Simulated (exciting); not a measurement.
Consider NaClO4, space group I-42m.

```xyz
6
Lattice="-2.4627 2.4627 3.1530 2.4627 -2.4627 3.1530 2.4627 2.4627 -3.1530" Properties=species:S:1:pos:R:3 pbc="T T T"
Cl    0.0000    0.0000    0.0000
Na    0.0000    0.0000    3.1530
O     1.6337    1.6337    2.3091
O     1.6337   -1.6337    3.9969
O    -1.6337    1.6337    3.9969
O     0.8291    0.8291   -0.8439
```

Absorber: atom 1, with 4 O at 1.44 Å (tetrahedral, site symmetry -42m). Method: exciting, all-electron LAPW+lo, LDA, exchange and screened direct term (singlet BSE), 3×3×4 shifted k points, 27 conduction bands, |G+q| up to 3 bohr⁻¹ (2.5 in the exchange term), full RPA screening with nempty = 54, Lorentzian half width 0.45 eV.

**Question.** What does the Cl L₂,₃ spectrum look like, and is there a bound core exciton?

Bound core exciton? Yes on this mesh: the first bright state (over 5 % of the brightest) lies at -4.36 eV from the Kohn–Sham onset and at -4.56 eV from the lowest bare transition of its own mesh; weaker or dark states reach down to -4.41 eV. Maxima (height): -4.3 eV (0.81), -2.6 eV (0.42), 4.3 eV (1.00), 5.9 eV (0.62) and 13.7 eV (0.28).

Energy from the Kohn–Sham onset, core level to the lowest empty state found on the meshes used; Im ε in relative units:

```tsv
E (eV)	Im ε
-7.5	0.02
-7.0	0.03
-6.5	0.04
-6.0	0.06
-5.5	0.11
-5.0	0.25
-4.5	0.68
-4.0	0.59
-3.5	0.27
-3.0	0.29
-2.5	0.40
-2.0	0.18
-1.5	0.09
-1.0	0.07
-0.5	0.06
0.0	0.06
0.5	0.07
1.0	0.08
1.5	0.10
2.0	0.16
2.5	0.21
3.0	0.28
3.5	0.42
4.0	0.79
4.5	0.94
5.0	0.62
5.5	0.55
6.0	0.62
6.5	0.44
7.0	0.31
7.5	0.23
8.0	0.18
8.5	0.16
9.0	0.15
9.5	0.13
10.0	0.14
10.5	0.15
11.0	0.17
11.5	0.18
12.0	0.21
12.5	0.24
13.0	0.24
13.5	0.28
14.0	0.27
14.5	0.27
15.0	0.27
15.5	0.25
16.0	0.22
16.5	0.23
```

A mesh of 36 points doesn't converge binding energies, and fine structure above the first lines is partly noise of the mesh. The kernel cutoff is low for a compact core orbital, so the effect of exchange is a lower bound. The zero comes from the unshifted 4×4×4 ground-state mesh; it is exact only where the band minimum lies on that mesh. The conduction states carry no spin here, so the exchange coupling to the spinor core hole is only partly held. The structure is a Materials Project entry, computed there, and may be a hypothetical form.

Measured cost of this study's runs, whether or not they are used above (exciting, LDA, LAPW, NaClO4, 6 atoms), on shared hosts:

| run | k-mesh | empty bands | hardware | runs | wall time |
| --- | --- | --- | --- | --- | --- |
| SCF | 4×4×4 | – | 4 MPI ranks of Intel Xeon at 2.70GHz | 2 | 3.1 to 3.2 min each |
| core-level BSE | 3×3×4 | 27 | 4 MPI ranks of Intel Xeon at 2.70GHz | 1 | 32 min |
| independent-particle core spectrum, from stored matrix elements | 3×3×4 | 27 | 4 threads of Intel Xeon at 2.70GHz | 1 | 3 s |
| core-level BSE without the direct term, from stored matrix elements | 3×3×4 | 27 | 4 threads of Intel Xeon at 2.70GHz | 1 | 2.7 min |
| core-level BSE (altered settings) | 3×3×4 | 27 | 4 MPI ranks of Intel Xeon at 2.70GHz | 1 | 16 min |
| SCF (altered settings) | 4×4×4 | – | 4 MPI ranks of Intel Xeon at 2.70GHz | 1 | 3 min |
| core-level BSE (altered settings) | 2×2×3 | 27 | 4 MPI ranks of Intel Xeon at 2.70GHz | 1 | 7.3 min |

Each time is that of one step. Some steps read the files of earlier runs, which need not all be listed here.

[Banner, clock and machine lines of the logs are left out without a mark of their own.]

[Logs are printed without paths, hosts, clocks, repeated set-up lines and the standing remarks that a program may print on its own settings, such as how far it seeks lower states.]

[Hosts, paths, dates, database ids (printed as entryN), source tags and the programs' standing remarks are cut or masked in the printed files.]
